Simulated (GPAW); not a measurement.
Consider NaHO (P2_1).

```xyz
6
Lattice="3.4259 0.0000 0.0000 0.0000 3.3464 0.0000 -1.5746 0.0000 5.0557" Properties=species:S:1:pos:R:3 pbc="T T T"
Na    1.7862    0.9926    3.5106
Na    0.0651    2.6658    1.5451
O     1.7984    0.9163    1.2069
O     0.0528    2.5895    3.8488
H     1.7336    1.4375    0.3870
H     0.1177    3.1107    4.6687
```

Absorber: atom 3, with 1 H at 0.97 Å, 3 Na at 2.30 to 2.38 Å and 2 Na at 2.46 to 2.49 Å (6-fold, site symmetry 1). Method: GPAW, LDA, full core hole (charged cell), 24-atom cell with 6.3 Å between holes, 4×4×3 k points, dipole transitions, Gaussian full width 0.9 eV up to 4 eV, rising linearly to 3.5 eV at 25 eV.

Q: What does the O K edge look like?

Main maxima up to 24 eV above the zero (height): 1.5 eV (0.88), 4.0 eV (2.36), 5.5 eV (2.20), 13.2 eV (0.96) and 20.1 eV (1.09). A K edge sees empty p states on the absorber. The total-energy difference plus the lowest empty eigenvalue puts the zero at 535.23 eV. One term is added: -8.83 eV, since the hole is spin-paired here and a spin-polarised one costs that much less in the free atom (computed apart). The photon energy is then 526.40 eV. The functional and the charged cell's background leave an error in such absolute values: in the free atom LDA prices this hole 4.1 eV below PBE (computed apart), and PBE is itself good to a few eV.

The O K spectrum (energy from the lowest empty level; intensity scaled to a mean of 1 over the first 20 eV; polarised curves are means over the symmetry-equivalent atoms):

```csv
E (eV),isotropic,ε ∥ x,ε ∥ y,ε ∥ z
-2.0,0.00,0.00,0.00,0.00
-1.5,0.00,0.00,0.00,0.00
-1.0,0.00,0.00,0.00,0.00
-0.5,0.01,0.00,0.00,0.01
0.0,0.05,0.01,0.03,0.11
0.5,0.23,0.02,0.14,0.52
1.0,0.59,0.04,0.36,1.37
1.5,0.88,0.07,0.55,2.04
2.0,0.67,0.28,0.59,1.15
2.5,1.10,0.80,1.27,1.21
3.0,1.65,1.32,1.84,1.80
3.5,1.94,1.67,1.92,2.23
4.0,2.36,1.91,1.89,3.29
4.5,2.09,1.54,1.58,3.15
5.0,2.05,1.12,2.17,2.85
5.5,2.20,0.98,2.93,2.69
6.0,2.04,1.17,2.75,2.19
6.5,1.62,1.36,1.83,1.67
7.0,1.22,1.29,1.18,1.20
7.5,0.91,0.98,0.99,0.77
8.0,0.71,0.69,0.91,0.52
8.5,0.59,0.58,0.76,0.43
9.0,0.53,0.55,0.61,0.43
9.5,0.51,0.59,0.47,0.46
10.0,0.53,0.70,0.38,0.53
10.5,0.61,0.81,0.37,0.64
11.0,0.67,0.89,0.42,0.71
11.5,0.72,0.93,0.49,0.74
12.0,0.79,0.98,0.58,0.81
12.5,0.88,1.00,0.71,0.93
13.0,0.95,0.98,0.82,1.04
13.5,0.94,0.90,0.86,1.06
14.0,0.86,0.77,0.82,0.99
14.5,0.76,0.66,0.74,0.89
15.0,0.69,0.60,0.66,0.82
15.5,0.66,0.59,0.61,0.78
16.0,0.64,0.61,0.58,0.74
16.5,0.64,0.65,0.57,0.70
17.0,0.66,0.71,0.60,0.66
17.5,0.71,0.81,0.67,0.64
18.0,0.79,0.92,0.79,0.67
18.5,0.89,1.03,0.91,0.74
19.0,0.99,1.11,1.02,0.84
19.5,1.06,1.15,1.09,0.94
20.0,1.08,1.14,1.09,1.02
20.5,1.07,1.09,1.05,1.07
21.0,1.03,1.01,0.98,1.09
21.5,0.97,0.92,0.92,1.08
22.0,0.91,0.81,0.86,1.06
22.5,0.86,0.72,0.82,1.04
23.0,0.82,0.63,0.80,1.04
23.5,0.80,0.58,0.78,1.04
24.0,0.78,0.54,0.75,1.03
24.5,0.76,0.53,0.73,1.01
25.0,0.73,0.53,0.69,0.97
25.5,0.70,0.53,0.65,0.91
26.0,0.66,0.52,0.61,0.84
26.5,0.61,0.51,0.57,0.76
27.0,0.57,0.49,0.54,0.68
27.5,0.53,0.46,0.52,0.61
28.0,0.51,0.44,0.52,0.55
28.5,0.49,0.43,0.54,0.51
29.0,0.50,0.43,0.57,0.48
29.5,0.51,0.44,0.61,0.48
30.0,0.53,0.46,0.65,0.48
30.5,0.56,0.49,0.69,0.50
31.0,0.59,0.52,0.71,0.53
31.5,0.60,0.54,0.72,0.55
32.0,0.61,0.56,0.72,0.56
```

The holes are only 6.3 Å apart, so the shape is probably not converged with cell size; no larger cell was run here. The mesh is coarse (0.33 Å⁻¹ between points), so small maxima may be mesh ripples. The structure is a computed Materials Project entry and may be a hypothetical form.

Wall times of the underlying runs (GPAW, LDA, NaHO, cutoff 500 eV), all on 4 MPI ranks of Arm Neoverse V2, shared host:

| run | atoms | k-mesh | spectrum's k-mesh | empty bands | core hole | wall time |
| --- | --- | --- | --- | --- | --- | --- |
| SCF | 6 | 8×7×5 | – | – | – | 20 s |
| core-level spectrum | 24 | 3×3×3 | 4×4×3 | 141 | FCH | 4.6 min |

[Banner, clock and machine lines of the logs are left out without a mark of their own.]

[Logs are printed without paths, hosts, clocks, repeated set-up lines and the standing remarks that a program may print on its own settings, such as how far it seeks lower states.]

[Hosts, paths, dates, database ids (printed as entryN), source tags and the programs' standing remarks are cut or masked in the printed files.]

[Lists of maxima count a maximum above −3 eV only where it reaches 4 % of the highest in the window and stands out from its surroundings by 2 % of it (1.5 % where it reaches 55 %); shoulders and weaker maxima are passed over, and of the rest the first, up to two pre-edge ones and the few strongest are named.]
